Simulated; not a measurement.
## CdGa2Se4 (I-4): a sound gap and some common mistakes

How do typical input mistakes show in the output? The test case is CdGa2Se4 (I-4).

Method: DFT, LDA, plane waves, PAW; PAW set soft_1.

## (1) The starting structure

Symmetry: I-4, No. 82, tetragonal system. The conventional cell has a = 5.743 Å, b = 5.743 Å, c = 10.730 Å, α = 90.00°, β = 90.00°, γ = 90.00°. Nearest to Cd lie 4 Se at 2.62 Å. Ga has 4 Se at 2.41 Å nearest. Nearest to Se lie 2 Ga at 2.41 Å and 1 Cd at 2.62 Å. Farther neighbours and most contacts between anions are not listed.

Geometry: measured cell, ions relaxed with LDA. The runs that relaxed it are not among those shown.

## (2) The sound run: LDA bands

The cheap functional maps the bands first; the places of the edges decide which points the dearer methods must see.

The input, input.yaml:

```yaml
crystal:
  lattice:
    - [-2.8715, 2.8715, 5.365]
    - [2.8715, -2.8715, 5.365]
    - [2.8715, 2.8715, -5.365]
  atoms:
    - { symbol: Cd, position: [0.0, 0.0, 0.0] }
    - { symbol: Ga, position: [0.75, 0.25, 0.5] }
    - { symbol: Ga, position: [0.5, 0.5, 0.0] }
    - { symbol: Se, position: [0.3968223947, 0.4127217185, 0.5321185267] }
    - { symbol: Se, position: [0.5872782815, 0.1193968083, -0.0158993237] }
    - { symbol: Se, position: [0.8806031917, 0.864703868, 0.4678814733] }
    - { symbol: Se, position: [0.135296132, 0.6031776053, 1.0158993237] }
kpoints:
  mp_grid: { grid: [6, 6, 6] }
  band_path:
    path:
      - [[0.0, 0.0, 0.0], [0.0, 0.0, 0.5], [0.25, 0.25, 0.25], [0.0, 0.5, 0.0], [0.0, 0.0, 0.0], [0.5, 0.5, -0.5], [0.32161734, 0.67838266, -0.32161734]]
      - [[-0.32161734, 0.32161734, 0.32161734], [0.0, 0.0, 0.0]]
      - [[0.0, 0.0, 0.5], [-0.14323468, 0.14323468, 0.5]]
      - [[0.5, 0.5, -0.14323468], [0.5, 0.5, -0.5]]
    npoints: 10
hamiltonian:
  xc: lda
  pseudopotentials: { kind: paw, paw: { folder: soft_1 }, xc_functional: pbe }
scf:
  occupations: { method: fermi_dirac, width: 0.02 }
  n_extra_bands: 6
output:
  eigenvalues: true
  forces: true
  stress: true
  write_density: true
  write_potential: true
  elf: true
  volumetric_format: npy
```

Launch:

```console
$ dft run input.yaml --threads 2 --pin off --max-ram 92160MiB --backend cuda --events-out ev --progress --plain --runs-dir out --devices 1 --max-vram 13GiB
```

Numbers of over 12 decimals in the logs are rounded to 6 here.

What it wrote:

```text
scf.n_extra_bands = 6 over 55 filled bands (N_el = 110.0): the run solves 61 bands
GPUs: using 1 of 1 available (devices: 1).
Engine: dft, x86_64-unknown-linux-gnu
Pseudopotentials: kind: paw
Pseudopotential: Cd, paw, valence charge 20, recommended cutoff 420 eV (normal), soft_1/Cd.paw
Pseudopotential: Ga, paw, valence charge 13, recommended cutoff 420 eV (normal), soft_1/Ga.paw
Pseudopotential: Se, paw, valence charge 16, recommended cutoff 420 eV (normal), soft_1/Se.paw
Functional definition: SPW92
  exchange = slater_x
  correlation = pw_c
device memory: the entry about to start is reckoned to put 4.0 GiB on a device that reports 42.9 GiB free (of which the cap on the GPU budget leaves the run 13.0 GiB)
GPU FFT provider: cuFFT
GPU libraries: cuBLAS 13.8.2, cuFFT 12.4.0, cuSOLVER 12.3.4
Crystal: 7 atoms, lattice volume = 176.949 Å³
Basis set: ecut = 420 eV, 3457 PW (Γ)
Bands: 61, of which v1, the nominal top of the filled ones, is band 55 counted from 1 (54 counted from 0)
Symmetry: 4 space group operations
Space group: I-4 (ITA 82), of the structure as read, at distance tolerance 5.6e-5 Å
k-points: 36 of 216 (time reversal used)
Non-local potential: Cd, projectors of the file, l = 0: 3, l = 1: 2, l = 2: 2, l = 3: 1
Non-local potential: Ga, projectors of the file, l = 0: 2, l = 1: 2, l = 2: 3, l = 3: 1
Non-local potential: Se, projectors of the file, l = 0: 2, l = 1: 2, l = 2: 3, l = 3: 1
PAW form: soft (Blöchl's): semilocal exchange-correlation on the pseudo side does not see the compensation charge
PAW frozen core: Cd, regenerated for the run's functional, and the local potential with it (the file was generated under x = pbe(κ = 0.804, μ = 0.219515), c = pbe(β = 0.066725))
PAW frozen core: Ga, regenerated for the run's functional, and the local potential with it (the file was generated under x = pbe(κ = 0.804, μ = 0.219515), c = pbe(β = 0.066725))
PAW frozen core: Se, regenerated for the run's functional, and the local potential with it (the file was generated under x = pbe(κ = 0.804, μ = 0.219515), c = pbe(β = 0.066725))
PAW one-centre angular grid: Cd, 590 points (default); XC on 64 Gauss nodes
PAW one-centre angular grid: Ga, 590 points (default); XC on 64 Gauss nodes
PAW one-centre angular grid: Se, 590 points (default); XC on 64 Gauss nodes
Initial density: superposition of atomic densities (chi_scale 0.1, normalization cell, long waves kept (reshape's long-wave potential 0.03 eV rms))
Initial wavefunctions: pseudopotential atomic-orbital guess
GPU buffer pool allocated for 91125 grid points (all kernels)
GPU transforms: local potential and band sums: pruned to the plane-wave sphere, on 45×45×45
Functional: x = slater, c = lda
[...]
SCF iter   5: F=—  HF=-37068.981647 eV  |F-HF|=—  |Δ(HF+E_count)|=   1.60e-3  Δρ=8.89e-4  dr2=1.85e-3  ethr=8.04e-6  ⟨swp⟩=2.0  Hψ=3561  notcnv=0  defer=57
SCF iter   6: F=—  HF=-37068.982081 eV  |F-HF|=—  |Δ(HF+E_count)|=   4.34e-4  Δρ=2.60e-4  dr2=1.71e-4  ethr=1.69e-6  ⟨swp⟩=2.0  Hψ=3279  notcnv=0  defer=57
SCF iter   7: F=—  HF=-37068.981532 eV  |F-HF|=—  |Δ(HF+E_count)|=   5.49e-4  Δρ=6.35e-5  dr2=8.87e-6  ethr=1.55e-7  ⟨swp⟩=2.6  Hψ=4169  notcnv=0  defer=57
SCF iter   8: F=—  HF=-37068.982175 eV  |F-HF|=—  |Δ(HF+E_count)|=   6.44e-4  Δρ=2.45e-5  dr2=9.87e-7  ethr=8.07e-9  ⟨swp⟩=2.0  Hψ=3979  notcnv=0  defer=57
SCF iter   9: F=-37068.982175 eV  HF=-37068.982175 eV  |F-HF|=1.21e-9  |Δ(HF+E_count)|=   8.14e-7  Δρ=6.38e-6  dr2=7.56e-8  ethr=9.09e-11  ⟨swp⟩=13.0  Hψ=19080  notcnv=0
SCF 1 converged in 9 iterations: F = -37068.982175 eV  dr2 = 7.56e-8
[...]
device memory: the entry about to start is reckoned to put 3.0 GiB on a device that reports 43.2 GiB free (of which the cap on the GPU budget leaves the run 13.0 GiB)
NSCF: frozen V_eff on 94 k-points
SCF converged after 9 iterations
Free energy (F): -37068.982175 eV
Harris-Foulkes:  -37068.982175 eV  (|F-HF|=1.21e-9)
Internal energy: -37068.982175 eV  (E = F + TS)
E sigma→0 (E₀):  -37068.982175 eV
Fermi energy:    7.095928 eV
--- Per-component energies (eV) ---
  E_band       = -2271.707412
  E_kinetic    = 1109.645262
  E_local      = -18086.618155  (includes V_loc(G=0)·N_el)
  E_nonlocal   = -1455.712907
  E_hartree    = 9495.449043
  E_xc         = -620.050780
  E_vxc        = -670.239564  (∫ρ·V_xc dr)
  E_paw        = -15979.521368  (= ΣΔE_a)
  E_vpaw       = -2159.659051  (= ΣTr[D̂ρ^β])
  E_aug_tail   = -0.001662  (compensation charges beyond the density's cutoff)
  E_ewald      = -11545.264579
  E_core_change = 13.092972  (= ΣΔE_core)
  E_smearing   = -0.000000  (= −TS)
  E_closure    = -0.000000  (closes the sum)
  Σ components = -37068.982175   (vs F -37068.982175, Δ=0.00e0)
--- Forces (eV/Å), atoms counted from 1 ---
  atom   1  Cd     0.00000000    -0.00000000     0.00000000
  atom   2  Ga    -0.00000000    -0.00000000     0.00000000
  atom   3  Ga    -0.00000000    -0.00000000     0.00000000
  atom   4  Se     0.00005731    -0.00026425     0.00019059
  atom   5  Se    -0.00026425    -0.00005731    -0.00019059
  atom   6  Se    -0.00005731     0.00026425     0.00019059
  atom   7  Se     0.00026425     0.00005731    -0.00019059
  max |Σ_I F_I| component: 9.76e-18 eV/Å
--- Stress (GPa, compression-positive) ---
       -1.571873       0.000000      -0.000000
       -0.000000      -1.571873      -0.000000
       -0.000000      -0.000000      -1.365624
  P = ⅓ Tr σ = -1.5031 GPa (-15.031 kbar)
--- Band table (eV; the first three rows and the last of 36) ---
  k-point 0: bands = [... 51 lower, 4.6532, 6.3060, 6.4449, 6.4449, 7.7319, 9.3191, 9.3864, 11.3156, ... 2 higher]
  k-point 1: bands = [... 51 lower, 4.9554, 5.3768, 6.0580, 6.3691, 8.7676, 9.3999, 10.2673, 10.6482, ... 2 higher]
  k-point 2: bands = [... 51 lower, 5.2007, 5.3629, 5.8658, 6.1768, 9.2234, 9.4224, 9.8396, 10.9911, ... 2 higher]
  k-point 35: bands = [... 51 lower, 5.1136, 5.1136, 5.5931, 5.5931, 8.9137, 9.0673, 9.3495, 9.3495, ... 2 higher]
```

Run time: 13 s. Hardware: 1 × NVIDIA H100 80GB HBM3 (shared by 6 runs) with 2 threads of AMD EPYC 7R13 (Zen 3), shared host; peak memory 1.1 GiB.

Numbers from this step:

```
pressure             : -1.503 GPa
filled bands         : 55
gap                  : 1.287 eV
valence top at       : Γ
conduction bottom at : Γ
least direct gap     : 1.287 eV
```

The gap is direct, at Γ.

## (3) Faulty input 1

input.yaml, the sections that differ from step 2:

```yaml
kpoints:
  mp_grid: { grid: [6, 6, 6] }
  band_path:
    path:
      - [0.0, 0.0, 0.0]
      - [0.0, 0.0, 0.5]
      - [0.25, 0.25, 0.25]
      - [0.0, 0.5, 0.0]
      - [0.5, 0.5, -0.5]
      - [0.32161734, 0.67838266, -0.32161734]
      - [-0.32161734, 0.32161734, 0.32161734]
      - [-0.14323468, 0.14323468, 0.5]
    npoints: 1
scf:
  occupations: { method: fermi_dirac, width: 0.05 }
  n_extra_bands: 6
  max_iter: 60
total_charge: 1
# crystal, hamiltonian, output: as in step 2
```

What it wrote:

```text
[...]
GPUs: using 1 of 1 available (devices: 1).
[...]
GPU FFT provider: cuFFT
GPU libraries: cuBLAS 13.8.2, cuFFT 12.4.0, cuSOLVER 12.3.4
Crystal: 7 atoms, lattice volume = 176.949 Å³
Basis set: ecut = 420 eV, 3457 PW (Γ)
Bands: 61, of which v1, the nominal top of the filled ones, is band 55 counted from 1 (54 counted from 0)
Symmetry: 4 space group operations
[...]
k-points: 36 of 216 (time reversal used)
[...]
GPU buffer pool allocated for 91125 grid points (all kernels)
[...]
SCF iter   1: F=—  HF=-37079.080813 eV  |F-HF|=—  |Δ(HF+E_count)|=         —  Δρ=7.55e-2  dr2=9.88e0  ethr=3.10e-3  ⟨swp⟩=6.0  Hψ=7907  notcnv=0
[...]
SCF iter   9: F=-37075.187079 eV  HF=-37075.187079 eV  |F-HF|=2.34e-8  |Δ(HF+E_count)|=   9.42e-8  Δρ=3.78e-6  dr2=1.80e-8  ethr=9.17e-11  ⟨swp⟩=16.6  Hψ=24638  notcnv=0
SCF 1 converged in 9 iterations: F = -37075.187079 eV  dr2 = 1.80e-8
[...]
NSCF: frozen V_eff on 8 k-points
SCF converged after 9 iterations
Free energy (F): -37075.187079 eV
[...]
Internal energy: -37075.138190 eV  (E = F + TS)
E sigma→0 (E₀):  -37075.162634 eV
Entropy (-TS):   -0.048889 eV (-6.984 meV/atom)
Fermi energy:    6.040467 eV
[...]
--- Forces (eV/Å), atoms counted from 1 ---
  atom   1  Cd     0.00000000    -0.00000000     0.00000000
  atom   2  Ga     0.00000000    -0.00000000     0.00000000
  atom   3  Ga     0.00000000     0.00000000     0.00000000
  atom   4  Se     0.02439249    -0.20189893     0.02121737
  atom   5  Se    -0.20189893    -0.02439249    -0.02121737
  atom   6  Se    -0.02439249     0.20189893     0.02121737
  atom   7  Se     0.20189893     0.02439249    -0.02121737
  max |Σ_I F_I| component: 3.47e-18 eV/Å
--- Stress (GPa, compression-positive) ---
       -1.467004       0.000002      -0.000000
       -0.000002      -1.467004      -0.000000
       -0.000000      -0.000000      -1.462891
  P = ⅓ Tr σ = -1.4656 GPa (-14.656 kbar)
--- Band table (eV; the first three rows and the last of 36) ---
  k-point 0: bands = [... 51 lower, 4.5990, 6.2060, 6.3310, 6.3310, 7.7427, 9.3572, 9.4989, 11.2693, ... 2 higher]
  k-point 1: bands = [... 51 lower, 4.8978, 5.3046, 5.9619, 6.2558, 8.7397, 9.4667, 10.3135, 10.6415, ... 2 higher]
  k-point 2: bands = [... 51 lower, 5.1343, 5.2903, 5.7696, 6.0639, 9.2049, 9.4218, 9.8710, 11.0531, ... 2 higher]
  k-point 35: bands = [... 51 lower, 5.0501, 5.0501, 5.5009, 5.5009, 8.9441, 9.0948, 9.4664, 9.4664, ... 2 higher]
```

The job ended after 14 s (1 × NVIDIA H100 80GB HBM3 (shared by 6 runs) with 2 threads; peak memory 1.1 GiB).

It printed:

| Item | Value |
| --- | --- |
| Fermi energy | 6.040 eV |
| pressure | -1.466 GPa |

Q: What is wrong here?

The run ended normally, though the input holds a fault or crude settings.

The fault: a charged cell. The added or removed charge fills or empties states, and the cell is no longer the neutral crystal; it is another system.

[end of part 1 of 2]

[Paths, hosts, dates, memory and timing lines, banners, echoed tables and standing remarks are left out of the program output.]

[Logs are printed without paths, hosts, clocks, repeated set-up lines and the standing remarks that a program may print on its own settings, such as how far it seeks lower states.]

[Runs of the session that timed out or met a known fault of the program may be left out.]

[Cells called generated may have been cut or substituted from an entry of the Crystallography Open Database or the Materials Project.]

[Hosts, paths, dates, database ids (printed as entryN), source tags and the programs' standing remarks are cut or masked in the printed files.]
